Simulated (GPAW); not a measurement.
# Bilayer T-PtS2: surface electronic structure, part 2 of 4

How far below the vacuum do the levels of bilayer T-PtS2 lie, and where along the normal do they sit? Spin–orbit coupling is left out of the bands unless a step names it.

GPAW 26.7.0; DFT, PBEsol, PAW datasets of GPAW, plane waves, scalar-relativistic.

So far, gap on the k-mesh (eV): step 2 (the crystal that the slab is cut from) 0.829.

## Step 3: Relaxation

System of this step: PtS2. The cell holds 6 atoms: 4 S and 2 Pt. Its edges and angles: a = 3.543 Å, b = 3.543 Å, c = 22.326 Å, α = 90.0°, β = 90.0°, γ = 120.0°. It derives from PtS2. How the cell was made: sheets cut from a layered crystal; 2 sheets. Regions: L1, 1 atom (1 S); L2, 1 atom (1 Pt); L3, 1 atom (1 S); mid, 1 atom (1 S); rest, 2 atoms (1 Pt and 1 S). Vacuum lies along c.

The cut or typed positions aren't at rest, and spectra shift with geometry, so the relaxation comes first.

Input file run.py:

```python
import json
import numpy as np
from ase import Atoms
from ase.parallel import paropen
from gpaw import GPAW, PW, FermiDirac, Mixer, MixerDif, setup_paths
from ase.constraints import FixAtoms
from ase.optimize import BFGS

setup_paths.insert(0, '.')
atoms = Atoms(['S', 'Pt', 'S', 'S', 'Pt', 'S'],
              cell=[[3.5432, 0.0, 0.0], [-1.7716, 3.068501, 0.0], [0.0, 0.0, 22.326415]],
              scaled_positions=[[0.333333, 0.666667, 0.664075], [0.0, 0.0, 0.612844], [0.666667, 0.333333, 0.561613], [0.333333, 0.666667, 0.438387], [0.0, 0.0, 0.387156], [0.666667, 0.333333, 0.335925]],
              pbc=(True, True, True))
params = dict(mode=PW(420),
              xc='PBEsol',
              kpts={'size': (6, 6, 1), 'gamma': True},
              occupations=FermiDirac(0.02),
              nbands=-8,
              maxiter=200,
              txt='gs.txt',
              mixer=Mixer(0.05, 8, 80))
atoms.calc = calc = GPAW(**params)
opt = BFGS(atoms, trajectory='relax.traj', logfile='relax.log')
done = opt.run(fmax=0.03, steps=45)
atoms.get_potential_energy()
ef = calc.get_fermi_level()
nk, ns = len(calc.get_ibz_k_points()), calc.get_number_of_spins()
out = dict(free=atoms.get_potential_energy(force_consistent=True), ef=ef, nel=calc.get_number_of_electrons(), cell=atoms.cell[:], frac=atoms.get_scaled_positions(wrap=False),
           eig=[[calc.get_eigenvalues(k, s) for k in range(nk)] for s in range(ns)], forces=atoms.get_forces(apply_constraint=False), done=bool(done))
out['v'] = calc.get_electrostatic_potential().mean(axis=(0, 1))
with paropen('out.json', 'w') as f:
    json.dump(out, f, default=lambda a: a.tolist())
```

Command:

```
$ gpaw-setup -f PBEsol S > setup.log
$ gpaw-setup -f PBEsol Pt > setup.log
$ OMP_NUM_THREADS=1 mpirun -n 4 gpaw python run.py > run.log
```

Numbers of over 12 decimals in the logs are rounded to 6 here.

Output:

```text
__  _  _
 | _ |_)|_||  |
 |__||  | ||/\| - 26.7.0

units:  Angstrom and eV
cores:  4
OpenMP: True

Versions:

Paths:

Git-hashes:

OMP_NUM_THREADS: 1

Environment variables:
  GPAW_CPUPY:          False
  GPAW_DEBUG:          False
  GPAW_MPI_BACKEND:    cgpaw
  GPAW_MPI_OPTIONS:    None
  GPAW_NO_C_EXTENSION: False
  GPAW_NO_GPU_MPI:     False
  GPAW_TRACE:          False
  GPAW_USE_GPUS:       False

Input parameters:
  mode=PW(ecut=420.0),
  kpts=MonkhorstPack(size=(6, 6, 1), gamma=True),
  maxiter=200,
  mixer=Pulay(name='pulay', nmaxold=8, beta=0.05, weight=80, sigma=0.015, g_ss=None),
  nbands=-8,
  occupations=Occupations(name='fermi-dirac', width=0.02, fixmagmom=False),
  xc=XC(name='PBEsol')

Diagonalizing LCAO Hamiltonian
Converting LCAO to pw mode

         S

       Pt   S

         S

       Pt
            S

Atoms  # Å, Bohr magnetons
|   | symbol |         x |        y |         z |    initial magnetic moments |
|---|--------|-----------|----------|-----------|-----------------------------|
| 0 |      S | -0.000002 | 2.045668 | 14.826414 | ( 0.0000,  0.0000,  0.0000) |
| 1 |     Pt |  0.000000 | 0.000000 | 13.682609 | ( 0.0000,  0.0000,  0.0000) |
| 2 |      S |  1.771602 | 1.022833 | 12.538805 | ( 0.0000,  0.0000,  0.0000) |
| 3 |      S | -0.000002 | 2.045668 |  9.787610 | ( 0.0000,  0.0000,  0.0000) |
| 4 |     Pt |  0.000000 | 0.000000 |  8.643806 | ( 0.0000,  0.0000,  0.0000) |
| 5 |      S |  1.771602 | 1.022833 |  7.500001 | ( 0.0000,  0.0000,  0.0000) |

Unit cell  # Å
| periodic |         x |        y |         z |   lengths |     angles |
|----------|-----------|----------|-----------|-----------|------------|
|      yes |  3.543200 | 0.000000 |  0.000000 |  3.543200 |  90.000000 |
|      yes | -1.771600 | 3.068501 |  0.000000 |  3.543200 |  90.000000 |
|      yes |  0.000000 | 0.000000 | 22.326415 | 22.326415 | 120.000002 |

Number of symmetries: 2
Symmetry operations  # r_c * U_cc + t_c -> r_c
|   | kind |            matrix            |
|---|------|------------------------------|
| 0 |  E   |  1, 0, 0,  0, 1, 0,  0, 0, 1 |
| 1 |  i   | -1, 0, 0,  0,-1, 0,  0, 0,-1 |

BZ-sampling:
  Number of BZ points: 36
  Number of IBZ points: 20

  Monkhorst-Pack size: [6, 6, 1]
  Monkhorst-Pack shift: [0.083333, 0.083333, 0.0]

K-points  # in reciprocal-cell coordinates
|     |                                coordinates |     weight |
|-----|--------------------------------------------|------------|
|   0 | (  0.00000000,   0.00000000,   0.00000000) | 0.02777778 |
|   1 | (  0.00000000,   0.16666667,   0.00000000) | 0.05555556 |
|   2 | (  0.00000000,   0.33333333,   0.00000000) | 0.05555556 |
|   3 | (  0.00000000,   0.50000000,   0.00000000) | 0.02777778 |
|   4 | (  0.16666667,  -0.33333333,   0.00000000) | 0.05555556 |
|   5 | (  0.16666667,  -0.16666667,   0.00000000) | 0.05555556 |
|   6 | (  0.16666667,   0.00000000,   0.00000000) | 0.05555556 |
|   7 | (  0.16666667,   0.16666667,   0.00000000) | 0.05555556 |
|   8 | (  0.16666667,   0.33333333,   0.00000000) | 0.05555556 |
|   9 | (  0.16666667,   0.50000000,   0.00000000) | 0.05555556 |
| ... |                                            |            |
|  19 | (  0.50000000,   0.50000000,   0.00000000) | 0.02777778 |

Plane wave coefficients: 4764
Cutoff: 420.0 eV

Spin-components: 1 (collinear spins)
Bands:           36
Projectors:      32
Spin-degeneracy: 2
Datatype:        complex128

  Storage: CPU
  Wave functions: 54_017_280 bytes (13_504_320 per core)
  Projectors: 39_012_480 bytes (9_753_120 per core)

Parallelization:
  kpt:    4
  domain: 1
  band:   1

Density:
  Valence electrons: 56.0
  Components: 1
  Grid points: [ 18  18 108]
  Charge: 0.0  # |e|

Potential:
  Grid points: [ 18  18 108]

species:
  S:
    name:    Sulfur
    Z:       16.0
    valence: 6
    core:    10
    charge:  0.0  # [|e|]
    compensation charges:
      type: gauss
      rc: 0.24  # [Å]
      lmax: 2
    cutoffs:
      filter: 1.77  # [Å]
      core: 1.66  # [Å]
    projectors
    | kind |    occ | energy [eV] | rcut [Å] |
    |------|--------|-------------|----------|
    |   3s |  2.000 |     -17.192 |    0.974 |
    |   3p |  4.000 |      -6.978 |    0.979 |
    |    s |        |      10.020 |    0.974 |
    |    p |        |      20.234 |    0.979 |
    |    d |        |       0.000 |    0.900 |

    Using partial waves for S as LCAO basis

  Pt:
    name:    Platinum
    Z:       78.0
    valence: 16
    core:    62
    charge:  0.0  # [|e|]
    compensation charges:
      type: gauss
      rc: 0.41  # [Å]
      lmax: 2
    cutoffs:
      filter: 2.26  # [Å]
      core: 2.26  # [Å]
    projectors
    | kind |    occ | energy [eV] | rcut [Å] |
    |------|--------|-------------|----------|
    |   6s |  1.000 |      -5.666 |    1.307 |
    |   5p |  6.000 |     -56.073 |    1.371 |
    |   6p |  0.000 |      -0.783 |    1.371 |
    |   5d |  9.000 |      -6.179 |    1.307 |
    |    s |        |      21.545 |    1.307 |
    |    d |        |      21.032 |    1.307 |

    Using partial waves for Pt as LCAO basis

Reference energy: -1043831.979321  # eV

eigensolver:
  PPCG
  Converge bands: occupied
  niter=2

density mixing:
  Pulay-Mixer
  Linear mixing parameters: 0.05
  Old densities: 8
  Fourier metric: weight=80, sigma=0.015

occupation numbers:
  Fermi-Dirac:
    width: 0.0200  # eV

poisson solver:
  ecut: 3360.0  # eV

xc functional:
  name: PBEsol with 2 nearest neighbor stencil

Initialization done in: 2.005 s

convergence criteria:
- Maximum [total energy] change in last 3 cyles: 0.0005 eV / valence electron
- Maximum integral of absolute [dens]ity change: 0.0001 electrons / valence electron
- Maximum integral of absolute [eigenst]ate change: 4e-08 eV^2 / valence electron
maximum number of iterations: 200

SCF iterations
|iter     |     time |      energy | eigst |  dens |
|---------|----------|-------------|-------|-------|
|iter:   1|       0s |  -37.179598 | +0.38 |       |
|iter:   2|       0s |  -36.289636 | -1.15 | -1.06 |
|iter:   3|       1s |  -34.453441 | -0.78 | -1.13 |
|iter:   4|       2s |  -34.399803 | -2.17 | -1.47 |
|iter:   5|       3s |  -34.246719 | -2.05 | -1.49 |
|iter:   6|       4s |  -34.242518 | -3.41 | -2.10 |
|iter:   7|       5s |  -34.235301c| -3.17 | -2.11 |
|iter:   8|       6s |  -34.223778c| -3.46 | -2.18 |
|iter:   9|       7s |  -34.215077c| -2.84 | -2.35 |
|iter:  10|       8s |  -34.215542c| -4.19 | -3.01 |
|iter:  11|       8s |  -34.215158c| -4.36 | -2.91 |
|iter:  12|       9s |  -34.215220c| -5.03 | -3.34 |
[...]
Energy contributions relative to reference atoms: (reference = -1043831.979321)

Energy contributions:
  Kinetic:          -2.602013
  Coulomb:          -3.152500
  Zero:             -0.862940
  External:          0.000000
  Xc:              -27.734726
  Entropy:          -0.000000
  Spinorbit:         0.000000
  ----------------------------
  Free energy:     -34.352179
  Extrapolated:    -34.352179

dipole moment: (-0.000112, -0.000193, -0.001408)  # |e|*Ang

Fermi level: 0.510
Eigenvalues  # (at kpt = [0.000, 0.000, 0.000])
| band index |      eig [eV] | occ [0-2] |
|------------|---------------|-----------|
[...]
|        ... |               |           |
[...]
Gap: 1.225 eV
Transition (v -> c):
  (s=0, k=6, n=27, [0.17, 0.00, 0.00]) -> (s=0, k=14, n=28, [0.33, 0.33, 0.00])
Direct/indirect transitions are different
Direct gap: 1.472 eV
Transition at: (s=0, k=6, n=27, [0.17, 0.00, 0.00])

Forces  # eV/Ang
|        x |        y |        z |
|----------|----------|----------|
[...]
Force computation time: 0.116  # s

         S

       Pt   S

         S

       Pt
            S

Atoms  # Å, Bohr magnetons
|   | symbol |         x |         y |         z |    initial magnetic moments |
|---|--------|-----------|-----------|-----------|-----------------------------|
| 0 |      S | -0.000000 |  2.045658 | 14.896886 | ( 0.0000,  0.0000,  0.0000) |
| 1 |     Pt | -0.000000 |  0.000001 | 13.676843 | ( 0.0000,  0.0000,  0.0000) |
| 2 |      S |  1.771600 |  1.022844 | 12.469431 | ( 0.0000,  0.0000,  0.0000) |
| 3 |      S | -0.000000 |  2.045657 |  9.856984 | ( 0.0000,  0.0000,  0.0000) |
| 4 |     Pt |  0.000000 | -0.000001 |  8.649572 | ( 0.0000,  0.0000,  0.0000) |
| 5 |      S |  1.771600 |  1.022843 |  7.429529 | ( 0.0000,  0.0000,  0.0000) |

Unit cell  # Å
| periodic |         x |        y |         z |   lengths |     angles |
|----------|-----------|----------|-----------|-----------|------------|
|      yes |  3.543200 | 0.000000 |  0.000000 |  3.543200 |  90.000000 |
|      yes | -1.771600 | 3.068501 |  0.000000 |  3.543200 |  90.000000 |
|      yes |  0.000000 | 0.000000 | 22.326415 | 22.326415 | 120.000002 |

Initialization done in: 0.209 s

convergence criteria:
- Maximum [total energy] change in last 3 cyles: 0.0005 eV / valence electron
- Maximum integral of absolute [dens]ity change: 0.0001 electrons / valence electron
- Maximum integral of absolute [eigenst]ate change: 4e-08 eV^2 / valence electron
maximum number of iterations: 200

SCF iterations
|iter     |     time |      energy | eigst |  dens |
|---------|----------|-------------|-------|-------|
|iter:   1|      43s |  -34.353092c| -3.74 |       |
[...]
|iter:   4|      45s |  -34.352310c| -5.12 | -3.29 |
|iter:   5|      46s |  -34.352248c| -5.40 | -3.56 |
|iter:   6|      47s |  -34.352235c| -6.31 | -3.66 |
|iter:   7|      48s |  -34.352223c| -6.31 | -3.87 |
|iter:   8|      49s |  -34.352223c| -7.42c| -4.29c|

Converged in 8 steps
SCF loop duration: 6.613 s (0.827 s/step)
Energy contributions relative to reference atoms: (reference = -1043831.979321)

Energy contributions:
  Kinetic:          -2.070420
  Coulomb:          -3.583329
  Zero:             -0.864819
  External:          0.000000
  Xc:              -27.833654
  Entropy:          -0.000000
  Spinorbit:         0.000000
  ----------------------------
  Free energy:     -34.352223
  Extrapolated:    -34.352223

dipole moment: (-0.000240, -0.000416, -0.003029)  # |e|*Ang

Fermi level: 0.550
Eigenvalues  # (at kpt = [0.000, 0.000, 0.000])
| band index |      eig [eV] | occ [0-2] |
|------------|---------------|-----------|
[...]
|        ... |               |           |
[...]
Gap: 1.235 eV
Transition (v -> c):
  (s=0, k=6, n=27, [0.17, 0.00, 0.00]) -> (s=0, k=14, n=28, [0.33, 0.33, 0.00])
Direct/indirect transitions are different
Direct gap: 1.481 eV
Transition at: (s=0, k=6, n=27, [0.17, 0.00, 0.00])

Forces  # eV/Ang
|        x |        y |        z |
|----------|----------|----------|
[...]
| -0.00000 |  0.00001 |  0.05852 |  # Pt   4
| -0.00000 | -0.00000 | -0.00616 |  # S    5

Force computation time: 0.113  # s

         S

       Pt   S

         S

       Pt
            S

Atoms  # Å, Bohr magnetons
|   | symbol |         x |         y |         z |    initial magnetic moments |
|---|--------|-----------|-----------|-----------|-----------------------------|
| 0 |      S | -0.000000 |  2.045659 | 14.898387 | ( 0.0000,  0.0000,  0.0000) |
| 1 |     Pt | -0.000000 |  0.000001 | 13.675741 | ( 0.0000,  0.0000,  0.0000) |
| 2 |      S |  1.771600 |  1.022844 | 12.469150 | ( 0.0000,  0.0000,  0.0000) |
| 3 |      S |  0.000000 |  2.045657 |  9.857265 | ( 0.0000,  0.0000,  0.0000) |
| 4 |     Pt |  0.000000 | -0.000001 |  8.650674 | ( 0.0000,  0.0000,  0.0000) |
| 5 |      S |  1.771600 |  1.022842 |  7.428028 | ( 0.0000,  0.0000,  0.0000) |

Unit cell  # Å
| periodic |         x |        y |         z |   lengths |     angles |
|----------|-----------|----------|-----------|-----------|------------|
|      yes |  3.543200 | 0.000000 |  0.000000 |  3.543200 |  90.000000 |
|      yes | -1.771600 | 3.068501 |  0.000000 |  3.543200 |  90.000000 |
|      yes |  0.000000 | 0.000000 | 22.326415 | 22.326415 | 120.000002 |

Initialization done in: 0.208 s

convergence criteria:
- Maximum [total energy] change in last 3 cyles: 0.0005 eV / valence electron
- Maximum integral of absolute [dens]ity change: 0.0001 electrons / valence electron
- Maximum integral of absolute [eigenst]ate change: 4e-08 eV^2 / valence electron
maximum number of iterations: 200

SCF iterations
|iter     |     time |      energy | eigst |  dens |
|---------|----------|-------------|-------|-------|
|iter:   1|      50s |  -34.352456c| -4.52 |       |
|iter:   2|      50s |  -34.352434c| -6.15 | -3.43 |
|iter:   3|      51s |  -34.352388c| -5.93 | -3.51 |
|iter:   4|      52s |  -34.352369c| -6.23 | -3.80 |
|iter:   5|      53s |  -34.352360c| -6.16 | -3.96 |
|iter:   6|      54s |  -34.352358c| -7.14 | -4.08c|
|iter:   7|      55s |  -34.352356c| -7.15 | -4.26c|
|iter:   8|      56s |  -34.352356c| -7.63c| -4.72c|

Converged in 8 steps
SCF loop duration: 6.730 s (0.841 s/step)
Energy contributions relative to reference atoms: (reference = -1043831.979321)

Energy contributions:
  Kinetic:          -2.220916
  Coulomb:          -3.466160
  Zero:             -0.864137
  External:          0.000000
  Xc:              -27.801143
  Entropy:          -0.000000
  Spinorbit:         0.000000
  ----------------------------
  Free energy:     -34.352356
  Extrapolated:    -34.352356

dipole moment: (0.000088, 0.000152, 0.001110)  # |e|*Ang

Fermi level: 0.550
Eigenvalues  # (at kpt = [0.000, 0.000, 0.000])
| band index |      eig [eV] | occ [0-2] |
|------------|---------------|-----------|
[...]
|        ... |               |           |
[...]
|         28 |         2.527 |     0.000 |
|         29 |         2.527 |     0.000 |
|         30 |         2.823 |     0.000 |
|         31 |         2.823 |     0.000 |
|         32 |         4.876 |     0.000 |
|         33 |         5.037 |     0.000 |
|         34 |         5.471 |     0.000 |
|         35 |         5.492 |     0.000 |

Gap: 1.231 eV
Transition (v -> c):
  (s=0, k=6, n=27, [0.17, 0.00, 0.00]) -> (s=0, k=14, n=28, [0.33, 0.33, 0.00])
Direct/indirect transitions are different
Direct gap: 1.477 eV
Transition at: (s=0, k=6, n=27, [0.17, 0.00, 0.00])

Forces  # eV/Ang
|        x |        y |        z |
|----------|----------|----------|
|  0.00000 | -0.00001 |  0.00825 |  # S    0
| -0.00000 |  0.00000 | -0.02264 |  # Pt   1
| -0.00000 |  0.00003 | -0.02395 |  # S    2
|  0.00000 | -0.00003 |  0.02395 |  # S    3
|  0.00000 | -0.00000 |  0.02264 |  # Pt   4
| -0.00000 |  0.00001 | -0.00825 |  # S    5

Force computation time: 0.111  # s
```

Wall time 61 s (4 MPI ranks of Intel Xeon 6975P-C (Granite Rapids), shared host); 4 min of CPU time.

The steps of the relaxation:

| step | energy less that of the first step (eV) | largest force (eV/Å) |
| --- | --- | --- |
| 1 | 0.0000 | 1.0187 |
| 2 | -0.0485 | 0.8206 |
| 3 | -0.1367 | 0.0604 |
| 4 | -0.1369 | 0.0454 |
| 5 | -0.1370 | 0.0585 |
| 6 | -0.1371 | 0.0240 |

The atoms that moved most (Å):

| atom | dx | dy | dz | length |
| --- | --- | --- | --- | --- |
| S1 | 0.000 | 0.000 | 0.072 | 0.072 |
| S6 | 0.000 | 0.000 | -0.072 | 0.072 |
| S4 | 0.000 | 0.000 | 0.070 | 0.070 |
| S3 | 0.000 | 0.000 | -0.070 | 0.070 |
| Pt2 | 0.000 | 0.000 | -0.007 | 0.007 |
| Pt5 | 0.000 | 0.000 | 0.007 | 0.007 |

The relaxed structure:

```xyz
6
Lattice="3.5432 0.0000 0.0000 -1.7716 3.0685 0.0000 0.0000 0.0000 22.3264" Properties=species:S:1:pos:R:3
S     0.0000    2.0457   14.8984
Pt    0.0000    0.0000   13.6757
S     1.7716    1.0228   12.4692
S     0.0000    2.0457    9.8573
Pt    0.0000    0.0000    8.6507
S     1.7716    1.0228    7.4280
```

Numbers from this step:

| Item | Value |
| --- | --- |
| free energy | -34.35 eV |
| Fermi energy | 0.5500 eV |
| gap on the k-mesh | 1.231 eV |
| ionisation potential, upper face | 5.761 eV |
| upper vacuum level less the lowest empty level (Kohn–Sham affinity) | 4.530 eV |
| ionisation potential, lower face | 5.761 eV |

The relaxation ends 23 meV an atom lower, with a reported largest force of 0.024 eV/Å.

[end of part 2 of 4]

[Logs are printed without paths, hosts, clocks, repeated set-up lines and the standing remarks that a program may print on its own settings, such as how far it seeks lower states.]

[Hosts, paths, dates, database ids (printed as entryN), source tags and the programs' standing remarks are cut or masked in the printed files.]

[Maps of the electrostatic potential energy from the unnamed code leave out the sawtooth potential of an applied field or a dipole correction, so their vacuum need not be flat; work functions include it.]
